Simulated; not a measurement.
# N_O (+1) in a 80-atom cell of Al2O3 (R-3c)

Wanted: the geometry of N_O at charge +1 in Al2O3 (R-3c), and the states that it brings. We take a cell of 80 host atoms with 1 O taken out and 1 N put in.

Method: plane-wave PAW DFT, PBEsol; relaxation and single points of a defect supercell at fixed charge in a uniform background.

## Step 1: Starting point

The cell holds 80 atoms: 32 Al, 47 O and 1 N. Cell: a = 10.278 Å, b = 10.278 Å, c = 10.278 Å, α = 55.3°, β = 55.3°, γ = 55.3°. It derives from Al2O3 (space group R-3c). Nearest the centre at fractional (0.625, 0.278, 0.472): N49 at 0.00 Å, Al2 at 1.86 Å, Al41 at 1.86 Å, Al53 at 1.97 Å, Al54 at 1.97 Å, O16 at 2.53 Å, O80 at 2.53 Å, O58 at 2.62 Å. The cell carries charge +1.

Screening for the image-charge correction: ε∞ = (3.29, 3.29, 3.26), ε0 = (9.66, 9.66, 11.75), from a response run on this crystal (DFPT, PBEsol) at that run's own cell.

The cell's shortest repeat is 9.5 Å.

The total moment is held at 2 μB.

## Step 2: Relaxing the atoms, PBEsol

Each atom starts 0.05 Å or so off its site in a random direction: a symmetric start keeps its symmetry, and would miss off-centre moves and Jahn–Teller distortions. Forces are taken at one point at (¼, ¼, ¼). The cell holds 1 electron fewer than the neutral one, with a uniform background that keeps it neutral on the whole. The moment is locked at 2 μB to get this spin state; other moments, where tried, are runs of their own.

Contents of qp1_M2.relax/input.yaml:

```yaml
crystal:
  lattice:
    - [4.77330533, 2.75586912, 8.67524507]
    - [-4.77330533, 2.75586912, 8.67524507]
    - [0.0, -5.51173823, 8.67524507]
  atoms:
    - { symbol: Al, position: [0.3239766, 0.3239766, 0.3239766] }
    - { symbol: Al, position: [0.4260234, 0.4260234, 0.4260234] }
    - { symbol: Al, position: [0.0739766, 0.0739766, 0.0739766] }
    - { symbol: Al, position: [0.1760234, 0.1760234, 0.1760234] }
    - { symbol: O, position: [0.22208415, 0.02791585, 0.375] }
    - { symbol: O, position: [0.47208415, 0.125, 0.27791585] }
    - { symbol: O, position: [0.02791585, 0.375, 0.22208415] }
    - { symbol: O, position: [0.375, 0.22208415, 0.02791585] }
    - { symbol: O, position: [0.125, 0.27791585, 0.47208415] }
    - { symbol: O, position: [0.27791585, 0.47208415, 0.125] }
    - { symbol: Al, position: [0.3239766, 0.3239766, 0.8239766] }
    - { symbol: Al, position: [0.4260234, 0.4260234, 0.9260234] }
    - { symbol: Al, position: [0.0739766, 0.0739766, 0.5739766] }
    - { symbol: Al, position: [0.1760234, 0.1760234, 0.6760234] }
    - { symbol: O, position: [0.22208415, 0.02791585, 0.875] }
    - { symbol: O, position: [0.47208415, 0.125, 0.77791585] }
    - { symbol: O, position: [0.02791585, 0.375, 0.72208415] }
    - { symbol: O, position: [0.375, 0.22208415, 0.52791585] }
    - { symbol: O, position: [0.125, 0.27791585, 0.97208415] }
    - { symbol: O, position: [0.27791585, 0.47208415, 0.625] }
    - { symbol: Al, position: [0.3239766, 0.8239766, 0.3239766] }
    - { symbol: Al, position: [0.4260234, 0.9260234, 0.4260234] }
    - { symbol: Al, position: [0.0739766, 0.5739766, 0.0739766] }
    - { symbol: Al, position: [0.1760234, 0.6760234, 0.1760234] }
    - { symbol: O, position: [0.22208415, 0.52791585, 0.375] }
    - { symbol: O, position: [0.47208415, 0.625, 0.27791585] }
    - { symbol: O, position: [0.02791585, 0.875, 0.22208415] }
    - { symbol: O, position: [0.375, 0.72208415, 0.02791585] }
    - { symbol: O, position: [0.125, 0.77791585, 0.47208415] }
    - { symbol: O, position: [0.27791585, 0.97208415, 0.125] }
    - { symbol: Al, position: [0.3239766, 0.8239766, 0.8239766] }
    - { symbol: Al, position: [0.4260234, 0.9260234, 0.9260234] }
    - { symbol: Al, position: [0.0739766, 0.5739766, 0.5739766] }
    - { symbol: Al, position: [0.1760234, 0.6760234, 0.6760234] }
    - { symbol: O, position: [0.22208415, 0.52791585, 0.875] }
    - { symbol: O, position: [0.47208415, 0.625, 0.77791585] }
    - { symbol: O, position: [0.02791585, 0.875, 0.72208415] }
    - { symbol: O, position: [0.375, 0.72208415, 0.52791585] }
    - { symbol: O, position: [0.125, 0.77791585, 0.97208415] }
    - { symbol: O, position: [0.27791585, 0.97208415, 0.625] }
    - { symbol: Al, position: [0.8239766, 0.3239766, 0.3239766] }
    - { symbol: Al, position: [0.9260234, 0.4260234, 0.4260234] }
    - { symbol: Al, position: [0.5739766, 0.0739766, 0.0739766] }
    - { symbol: Al, position: [0.6760234, 0.1760234, 0.1760234] }
    - { symbol: O, position: [0.72208415, 0.02791585, 0.375] }
    - { symbol: O, position: [0.97208415, 0.125, 0.27791585] }
    - { symbol: O, position: [0.52791585, 0.375, 0.22208415] }
    - { symbol: O, position: [0.875, 0.22208415, 0.02791585] }
    - { symbol: "N", position: [0.625, 0.27791585, 0.47208415] }
    - { symbol: O, position: [0.77791585, 0.47208415, 0.125] }
    - { symbol: Al, position: [0.8239766, 0.3239766, 0.8239766] }
    - { symbol: Al, position: [0.9260234, 0.4260234, 0.9260234] }
    - { symbol: Al, position: [0.5739766, 0.0739766, 0.5739766] }
    - { symbol: Al, position: [0.6760234, 0.1760234, 0.6760234] }
    - { symbol: O, position: [0.72208415, 0.02791585, 0.875] }
    - { symbol: O, position: [0.97208415, 0.125, 0.77791585] }
    - { symbol: O, position: [0.52791585, 0.375, 0.72208415] }
    - { symbol: O, position: [0.875, 0.22208415, 0.52791585] }
    - { symbol: O, position: [0.625, 0.27791585, 0.97208415] }
    - { symbol: O, position: [0.77791585, 0.47208415, 0.625] }
    - { symbol: Al, position: [0.8239766, 0.8239766, 0.3239766] }
    - { symbol: Al, position: [0.9260234, 0.9260234, 0.4260234] }
    - { symbol: Al, position: [0.5739766, 0.5739766, 0.0739766] }
    - { symbol: Al, position: [0.6760234, 0.6760234, 0.1760234] }
    - { symbol: O, position: [0.72208415, 0.52791585, 0.375] }
    - { symbol: O, position: [0.97208415, 0.625, 0.27791585] }
    - { symbol: O, position: [0.52791585, 0.875, 0.22208415] }
    - { symbol: O, position: [0.875, 0.72208415, 0.02791585] }
    - { symbol: O, position: [0.625, 0.77791585, 0.47208415] }
    - { symbol: O, position: [0.77791585, 0.97208415, 0.125] }
    - { symbol: Al, position: [0.8239766, 0.8239766, 0.8239766] }
    - { symbol: Al, position: [0.9260234, 0.9260234, 0.9260234] }
    - { symbol: Al, position: [0.5739766, 0.5739766, 0.5739766] }
    - { symbol: Al, position: [0.6760234, 0.6760234, 0.6760234] }
    - { symbol: O, position: [0.72208415, 0.52791585, 0.875] }
    - { symbol: O, position: [0.97208415, 0.625, 0.77791585] }
    - { symbol: O, position: [0.52791585, 0.875, 0.72208415] }
    - { symbol: O, position: [0.875, 0.72208415, 0.52791585] }
    - { symbol: O, position: [0.625, 0.77791585, 0.97208415] }
    - { symbol: O, position: [0.77791585, 0.97208415, 0.625] }
  host:
    repeats: [2, 2, 2]
    atoms:
      - { symbol: Al, position: [0.6479532, 0.6479532, 0.6479532] }
      - { symbol: Al, position: [0.8520468, 0.8520468, 0.8520468] }
      # ... 8 more atoms of the perfect host
total_charge: 1
basis:
  ecutwfc: 420
  xc_grid: 2
hamiltonian:
  xc: pbesol
  pseudopotentials: { kind: paw, paw: { folder: soft_1 }, xc_functional: pbe }
kpoints:
  mp_grid: { grid: [1, 1, 1], shift: [0.25, 0.25, 0.25] }
magnetization:
  spin_polarized: true
  initial_magnetization: 2
  spin_locking: { lock_magnetization: hard }
scf:
  occupations: { method: fixed }
  max_iter: 100
output:
  forces: true
  charged_corrections:
    epsilon: [3.29, 3.29, 3.26]
    static_epsilon: [9.66, 9.66, 11.75]
    defect_position: [0.625, 0.277916, 0.472084]
relax:
  f_tol: 0.02
  max_steps: 80
  random_displacement: { amplitude: 0.05, seed: 6539 }
checkpoint:
  write: "../qp1_M2.relax.run"
  compress: false
  write_wavefunctions: true
  write_every: 100000
```

Run with:

```bash
dft run input.yaml --threads 4 --pin off --max-ram 7536MiB --backend cpu --events-out ev --progress --plain --runs-dir out
```

Numbers of over 12 decimals in the logs are rounded to 6 here.

What it wrote:

```text
[... repeated set-up lines and file paths are left out, and long positions are rounded to six places ...]
Engine: dft, x86_64-unknown-linux-gnu
Pseudopotentials: kind: paw
Pseudopotential: Al, paw, valence charge 3, recommended cutoff 420 eV (normal), soft_1/Al.paw
Pseudopotential: O, paw, valence charge 6, recommended cutoff 420 eV (normal), soft_1/O.paw
Pseudopotential: N, paw, valence charge 5, recommended cutoff 420 eV (normal), soft_1/N.paw
Functional definition: PBEsol
  exchange = pbesol_x
  correlation = pbesol_c
Crystal: 80 atoms, lattice volume = 684.717 Å³
Basis set: ecut = 420 eV, 13355 PW (Γ), exchange–correlation on 144×144×144 points (8 copies of the dense FFT grid, shifted against one another)
Bands: 272, of which v1, the nominal top of the filled ones, is band 191 counted from 1 (190 counted from 0)
Symmetry: 1 space group operations
k-points: 1
Non-local potential: Al, projectors of the file, l = 0: 2, l = 1: 2, l = 2: 1
Non-local potential: O, projectors of the file, l = 0: 2, l = 1: 2, l = 2: 1
Non-local potential: N, projectors of the file, l = 0: 2, l = 1: 2, l = 2: 1
PAW form: soft (Blöchl's): semilocal exchange-correlation on the pseudo side does not see the compensation charge
PAW frozen core: Al, regenerated for the run's functional, and the local potential with it (the file was generated under x = pbe(κ = 0.804, μ = 0.219515), c = pbe(β = 0.066725))
PAW frozen core: O, regenerated for the run's functional, and the local potential with it (the file was generated under x = pbe(κ = 0.804, μ = 0.219515), c = pbe(β = 0.066725))
PAW frozen core: N, regenerated for the run's functional, and the local potential with it (the file was generated under x = pbe(κ = 0.804, μ = 0.219515), c = pbe(β = 0.066725))
PAW one-centre angular grid: Al, 110 points (default); XC on 64 Gauss nodes
PAW one-centre angular grid: O, 110 points (default); XC on 64 Gauss nodes
PAW one-centre angular grid: N, 110 points (default); XC on 64 Gauss nodes
Initial density: superposition of atomic densities (chi_scale 0.1, normalization cell, long waves kept (reshape's long-wave potential 0.27 eV rms))
Starting moments: Σ|m| = 2 μB on 80 of 80 sites
Initial wavefunctions: pseudopotential atomic-orbital guess
Functional: x = pbesol(κ = 0.804, μ = 0.123457), c = pbesol(β = 0.046)
SCF iter   1: F=—  HF=-43682.315989 eV  |F-HF|=—  |Δ(HF+E_count)|=         —  Δρ=6.33e-2 (↑6.33e-2 ↓6.17e-2)  dr2=1.13e2  dr2_m=2.48e-1  M=2.000 μB ∫|m|=2.010 μB  β_m=0.30  ethr=3.10e-3  ⟨swp⟩=5.0  Hψ=1652  notcnv=0  defer=156
preconditioner: auto → Resta (q_TF=auto, 2.475 Å⁻¹)  ε∞=3.3  [insulator: Δε(μ)=0.029 eV  Ē_g=18.142 eV  n_scr=174 (ndim 8)  ℏωp=27.7 eV  f_vac=0.000  ε∞_Penn≈3.3]
spin=Collinear: Resta preconditioning applied to the charge; magnetization (m = ρ↑ − ρ↓) channel mixes plain (no charge-response kernel on spin).
SCF iter   2: F=—  HF=-43658.215945 eV  |F-HF|=—  |Δ(HF+E_count)|=    2.41e1  Δρ=3.18e-2 (↑3.08e-2 ↓3.18e-2)  dr2=2.52e1  dr2_m=4.40e-1  M=2.000 μB ∫|m|=2.055 μB  β_m=0.41  ethr=3.10e-3  ⟨swp⟩=2.5  Hψ=929  notcnv=0  defer=158
SCF iter   3: F=—  HF=-43652.078419 eV  |F-HF|=—  |Δ(HF+E_count)|=    6.14e0  Δρ=1.97e-2 (↑1.53e-2 ↓1.97e-2)  dr2=6.96e0  dr2_m=1.75e-1  M=2.000 μB ∫|m|=2.074 μB  β_m=0.42  ethr=3.10e-3  ⟨swp⟩=2.0  Hψ=769  notcnv=0  defer=158
SCF iter   4: F=—  HF=-43651.589812 eV  |F-HF|=—  |Δ(HF+E_count)|=   4.89e-1  Δρ=1.53e-2 (↑8.94e-3 ↓1.53e-2)  dr2=2.76e0  dr2_m=2.90e-1  M=2.000 μB ∫|m|=2.125 μB  β_m=0.51  ethr=1.82e-3  ⟨swp⟩=2.0  Hψ=571  notcnv=0  defer=157
SCF iter   5: F=—  HF=-43651.388565 eV  |F-HF|=—  |Δ(HF+E_count)|=   2.01e-1  Δρ=7.84e-3 (↑4.66e-3 ↓7.84e-3)  dr2=8.12e-1  dr2_m=4.81e-2  M=2.000 μB ∫|m|=2.112 μB  β_m=0.44  ethr=7.22e-4  ⟨swp⟩=2.5  Hψ=686  notcnv=0  defer=158
SCF iter   6: F=—  HF=-43651.280554 eV  |F-HF|=—  |Δ(HF+E_count)|=   1.08e-1  Δρ=3.79e-3 (↑1.46e-3 ↓3.79e-3)  dr2=1.59e-1  dr2_m=2.36e-2  M=2.000 μB ∫|m|=2.120 μB  β_m=0.49  ethr=2.12e-4  ⟨swp⟩=2.0  Hψ=621  notcnv=0  defer=158
SCF iter   7: F=—  HF=-43651.270645 eV  |F-HF|=—  |Δ(HF+E_count)|=   9.91e-3  Δρ=2.07e-3 (↑6.42e-4 ↓2.07e-3)  dr2=3.57e-2  dr2_m=7.55e-3  M=2.000 μB ∫|m|=2.115 μB  β_m=0.61  ethr=4.16e-5  ⟨swp⟩=2.5  Hψ=685  notcnv=0  defer=158
SCF iter   8: F=—  HF=-43651.269205 eV  |F-HF|=—  |Δ(HF+E_count)|=   1.44e-3  Δρ=9.06e-4 (↑3.73e-4 ↓9.06e-4)  dr2=6.88e-3  dr2_m=1.48e-3  M=2.000 μB ∫|m|=2.116 μB  β_m=0.69  ethr=9.36e-6  ⟨swp⟩=2.5  Hψ=688  notcnv=0  defer=158
SCF iter   9: F=—  HF=-43651.269634 eV  |F-HF|=—  |Δ(HF+E_count)|=   4.29e-4  Δρ=2.28e-4 (↑1.63e-4 ↓2.28e-4)  dr2=7.00e-4  dr2_m=4.97e-5  M=2.000 μB ∫|m|=2.117 μB  β_m=0.65  ethr=1.80e-6  ⟨swp⟩=2.0  Hψ=837  notcnv=0  defer=158
SCF iter  10: F=—  HF=-43651.269562 eV  |F-HF|=—  |Δ(HF+E_count)|=   7.19e-5  Δρ=1.14e-4 (↑5.78e-5 ↓1.14e-4)  dr2=1.73e-4  dr2_m=1.83e-5  M=2.000 μB ∫|m|=2.118 μB  β_m=0.66  ethr=1.83e-7  ⟨swp⟩=2.0  Hψ=722  notcnv=0  defer=158
SCF iter  11: F=—  HF=-43651.269549 eV  |F-HF|=—  |Δ(HF+E_count)|=   1.29e-5  Δρ=3.34e-5 (↑2.09e-5 ↓3.34e-5)  dr2=1.27e-5  dr2_m=8.81e-7  M=2.000 μB ∫|m|=2.118 μB  β_m=0.65  ethr=4.54e-8  ⟨swp⟩=2.0  Hψ=691  notcnv=0  defer=158
SCF iter  12: F=-43651.269548 eV  HF=-43651.269548 eV  |F-HF|=7.27e-7  |Δ(HF+E_count)|=   6.51e-7  Δρ=1.21e-5 (↑8.40e-6 ↓1.21e-5)  dr2=2.18e-6  dr2_m=1.05e-7  M=2.000 μB ∫|m|=2.118 μB  ethr=2.62e-9  ⟨swp⟩=3.0  Hψ=1242  notcnv=0
SCF 1 converged in 12 iterations: F = -43651.269548 eV  dr2 = 2.18e-6
  greatest PAW one-centre occupation: 0.859 electrons in one spin orbital (limit 2), on the O atom at site 79 (counted from 0), in its partial waves of l = 0
relax step   1: F+E_penalty+E_count = -43651.26954766 eV  Δ(F+E_penalty+E_count) = +0.000e0 eV  max|allowed force component| = 1.666e0 eV/Å  Δτ_max = 0.0000 Å  (12 SCF iters, dr2 threshold 1.00e-5 eV, accepted)
[... the SCF cycles and remarks between the steps are left out from here to the last step ...]
relax step   2: F+E_penalty+E_count = -43652.57136083 eV  Δ(F+E_penalty+E_count) = -1.302e0 eV  max|allowed force component| = 1.276e0 eV/Å  Δτ_max = 0.0579 Å  (7 SCF iters, dr2 threshold 1.00e-4 eV, accepted)
relax step   3: F+E_penalty+E_count = -43653.40809692 eV  Δ(F+E_penalty+E_count) = -8.367e-1 eV  max|allowed force component| = 8.486e-1 eV/Å  Δτ_max = 0.2000 Å  (7 SCF iters, dr2 threshold 1.00e-4 eV, accepted)
relax step   4: F+E_penalty+E_count = -43653.45554803 eV  Δ(F+E_penalty+E_count) = -4.745e-2 eV  max|allowed force component| = 4.878e-1 eV/Å  Δτ_max = 0.2000 Å  (7 SCF iters, dr2 threshold 1.00e-4 eV, accepted)
relax step   5: F+E_penalty+E_count = -43653.55241418 eV  Δ(F+E_penalty+E_count) = -9.687e-2 eV  max|allowed force component| = 1.897e-1 eV/Å  Δτ_max = 0.0381 Å  (5 SCF iters, dr2 threshold 7.86e-5 eV, accepted)
relax step   6: F+E_penalty+E_count = -43653.55815552 eV  Δ(F+E_penalty+E_count) = -5.741e-3 eV  max|allowed force component| = 2.323e-2 eV/Å  Δτ_max = 0.0189 Å  (6 SCF iters, dr2 threshold 5.45e-6 eV, accepted)
SCF iter   1: F=—  HF=-43653.558001 eV  |F-HF|=—  |Δ(HF+E_count)|=         —  Δρ=2.19e-4 (↑1.73e-4 ↓2.19e-4)  dr2=4.69e-4  dr2_m=1.32e-4  M=2.000 μB ∫|m|=2.102 μB  β_m=0.30  ethr=1.08e-6  ⟨swp⟩=4.0  Hψ=1018  notcnv=0  defer=158
SCF iter   2: F=—  HF=-43653.557979 eV  |F-HF|=—  |Δ(HF+E_count)|=   2.19e-5  Δρ=1.42e-4 (↑1.22e-4 ↓1.42e-4)  dr2=1.56e-4  dr2_m=6.86e-5  M=2.000 μB ∫|m|=2.102 μB  β_m=0.52  ethr=1.23e-7  ⟨swp⟩=2.0  Hψ=846  notcnv=0  defer=155
SCF iter   3: F=—  HF=-43653.558022 eV  |F-HF|=—  |Δ(HF+E_count)|=   4.26e-5  Δρ=5.36e-5 (↑3.18e-5 ↓5.36e-5)  dr2=1.74e-5  dr2_m=8.08e-6  M=2.000 μB ∫|m|=2.103 μB  β_m=0.55  ethr=4.09e-8  ⟨swp⟩=2.0  Hψ=683  notcnv=0  defer=151
SCF iter   4: F=—  HF=-43653.558467 eV  |F-HF|=—  |Δ(HF+E_count)|=   4.45e-4  Δρ=1.96e-5 (↑8.04e-6 ↓1.96e-5)  dr2=1.41e-6  dr2_m=8.45e-7  M=2.000 μB ∫|m|=2.103 μB  β_m=0.74  ethr=4.55e-9  ⟨swp⟩=2.0  Hψ=681  notcnv=0  defer=151
SCF iter   5: F=—  HF=-43653.558467 eV  |F-HF|=—  |Δ(HF+E_count)|=   5.92e-7  Δρ=5.46e-6 (↑5.08e-6 ↓5.46e-6)  dr2=4.88e-7  dr2_m=1.76e-8  M=2.000 μB ∫|m|=2.103 μB  β_m=0.63  ethr=3.69e-10  ⟨swp⟩=2.0  Hψ=746  notcnv=0  defer=151
iter 6 did not close the SCF: its close was put off for a magnetic moment that had not settled (scf_convergence_deferred on its scf_iter line)
SCF iter   6: F=-43653.558467 eV  HF=-43653.558467 eV  |F-HF|=1.26e-9  |Δ(HF+E_count)|=   1.08e-7  Δρ=1.11e-6 (↑1.11e-6 ↓1.05e-6)  dr2=1.09e-8  dr2_m=3.83e-9  M=2.000 μB ∫|m|=2.103 μB  β_m=0.77  ethr=2.62e-11  ⟨swp⟩=2.0  Hψ=1703  notcnv=0
SCF iter   7: F=-43653.558467 eV  HF=-43653.558467 eV  |F-HF|=4.35e-9  |Δ(HF+E_count)|=   3.79e-9  Δρ=5.88e-7 (↑5.34e-7 ↓5.88e-7)  dr2=5.82e-9  dr2_m=1.48e-10  M=2.000 μB ∫|m|=2.103 μB  ethr=2.85e-12  ⟨swp⟩=1.0  Hψ=1322  notcnv=0
SCF 7 converged in 7 iterations: F = -43653.558467 eV  dr2 = 5.82e-9
relax step   7: F+E_penalty+E_count = -43653.55846699 eV  Δ(F+E_penalty+E_count) = -3.115e-4 eV  max|allowed force component| = 7.160e-3 eV/Å  Δτ_max = 0.0048 Å  (7 SCF iters, accepted)
NSCF: frozen V_eff on 1 k-points
the band table was solved once a step of the walk had ended and its energy, with any forces and stress, was formed, with the checks that follow a solve (2825 applications of the Hamiltonian). They found nothing against the state; [...]
SCF converged after 7 iterations
Stability checked in part: among states of this total moment the steps that led to this state did not find it unstable. No probe was made; neither looks for a lower state of another moment (fixed_total_moment; see scf.lower_state_search)
Magnetization: 2.0000 μB (192.0000 up, 190.0000 down)
Absolute magnetization: 2.1041 μB (∫|ρ↑−ρ↓|, with the PAW one-centre terms)
Spin contamination: 0.0050 ħ² per cell (⟨S²⟩ above its minimum at these occupations)
Per-site moments (μB) at R_I (Å): [(-4.444101324147414e-5, 0.760643), (-0.000990026, 0.760777), (-4.689282904851734e-5, 0.766934), [... 77 left out ...]
Free energy (F): -43653.558467 eV
Harris-Foulkes:  -43653.558467 eV  (|F-HF|=4.35e-9)
Internal energy: -43653.558467 eV  (E = F + TS)
E sigma→0 (E₀):  -43653.558467 eV
Fermi energy:    7.517464 (↑ 7.481947, ↓ 7.517464) eV
--- Per-component energies (eV) ---
  E_band       = 449.727575
  E_kinetic    = 9031.468373
  E_local      = -15546.206058  (includes V_loc(G=0)·N_el)
  E_nonlocal   = 2809.212450
  E_hartree    = 5868.947594
  E_xc         = -4656.179115
  E_vxc        = -5382.906324  (∫ρ·V_xc dr)
  E_paw        = -22142.725316  (= ΣΔE_a)
  E_vpaw       = -2199.771342  (= ΣTr[D̂ρ^β])
  E_aug_tail   = 0.038060  (compensation charges beyond the density's cutoff)
  E_ewald      = -19020.413536
  E_core_change = 2.299081  (= ΣΔE_core)
  E_smearing   = -0.000000  (= −TS)
  E_closure    = 0.000000  (closes the sum)
  E_deformation_potential = 18.574425  (in the stress; not in F)
  Σ components = -43653.558467   (vs F -43653.558467, Δ=0.00e0)
--- Forces (eV/Å), atoms counted from 1 ---
  atom   1  Al     0.00030191    -0.00023370     0.00002053
  atom   2  Al    -0.00716001     0.00257373    -0.00202162
  [... 13 atoms left out ...]
  atom  16  O     -0.00059499    -0.00269723    -0.00014334
  [... 1 atom left out ...]
  atom  18  O     -0.00054548     0.00253993     0.00213015
  [... 22 atoms left out ...]
  atom  41  Al     0.00423759     0.00678407     0.00333880
  [... 3 atoms left out ...]
  atom  45  O     -0.00357407     0.00238486     0.00003131
  [... 3 atoms left out ...]
  atom  49  N      0.00308210    -0.00301096     0.00141458
  [... 3 atoms left out ...]
  atom  53  Al     0.00198352     0.00023296    -0.00078511
  atom  54  Al    -0.00006876    -0.00065061    -0.00125151
  [... 3 atoms left out ...]
  atom  58  O     -0.00187893     0.00354918    -0.00169787
  [... 21 atoms left out ...]
  atom  80  O      0.00280711    -0.00130954     0.00055046
  max |Σ_I F_I| component: 1.65e-5 eV/Å
--- Charged-cell corrections in eV (Makov–Payne, q = +1.000 e, ε = [9.660, 9.660, 11.750]) ---
  F (periodic)     = -43653.558467  (uncorrected; the corrections below are reported, never added to it)
  E_corr1          = +0.228800  (monopole, q²α_M/2ε̄L, of the cell on which ε is isotropic)
  F Makov-Payne    = -43653.329667  (F + E_corr1; no measured alignment; for a localised charge, not one spread in a band: unchecked)
  no potential alignment in this run, which stands beside a crystal: run the host's input off dft write-host-input, and read the two finished runs by dft place-levels (neither reads a slab, a wire or a sheet, whose cell leaves a vacuum)
--- Band table (eV) ---
  k-point 0 ↑: bands = ["-11.5419", "-11.0276", "-10.6160", "-10.5738", [... 264 left out ...] "20.5779", "20.6349", "20.6517", "20.6638"]
  k-point 0 ↓: bands = ["-11.5198", "-11.0054", "-10.5926", "-10.5428", [... 264 left out ...] "20.5928", "20.6576", "20.6734", "20.6868"]
--- Relaxed structure (7 steps of the walk, 7 accepted, 0 SCFs on fresh bases) ---
  F+E_penalty+E_count = -43653.55846699 eV   max|allowed force component| = 7.160e-3 eV/Å
  atoms:
    - { symbol: Al, position: [0.321537, 0.322003, 0.323755] }
    - { symbol: Al, position: [0.410897, 0.432786, 0.425121] }
    [... 13 atoms left out ...]
    - { symbol: O, position: [0.474283, 0.127611, 0.771999] }
    [... 1 atom left out ...]
    - { symbol: O, position: [0.371517, 0.221864, 0.528319] }
    [... 22 atoms left out ...]
    - { symbol: Al, position: [0.837547, 0.325118, 0.317411] }
    [... 3 atoms left out ...]
    - { symbol: O, position: [0.718174, 0.034478, 0.376684] }
    [... 3 atoms left out ...]
    - { symbol: N, position: [0.624252, 0.293792, 0.456360] }
    [... 3 atoms left out ...]
    - { symbol: Al, position: [0.565979, 0.068599, 0.579059] }
    - { symbol: Al, position: [0.682492, 0.171150, 0.681657] }
    [... 3 atoms left out ...]
    - { symbol: O, position: [0.876927, 0.221903, 0.528366] }
    [... 21 atoms left out ...]
    - { symbol: O, position: [0.774192, 0.978240, 0.622593] }
```

It took 90 s on 4 threads of Intel Xeon Platinum 8223CL at 3.00GHz (Skylake/Cascade Lake), shared host; peak memory 2.3 GiB; 5.7 min of CPU time.

[end of part 1 of 2]

[Logs are printed without paths, hosts, clocks, repeated set-up lines and the standing remarks that a program may print on its own settings, such as how far it seeks lower states.]

[Hosts, paths, dates, database ids (printed as entryN), source tags and the programs' standing remarks are cut or masked in the printed files.]

[A defect's name tells the site on which it was built; relaxed atoms can leave that site.]

[For some hosts the program warned that the k-mesh of the response run may be too coarse for force constants and the static dielectric constant; such warnings are not shown here.]
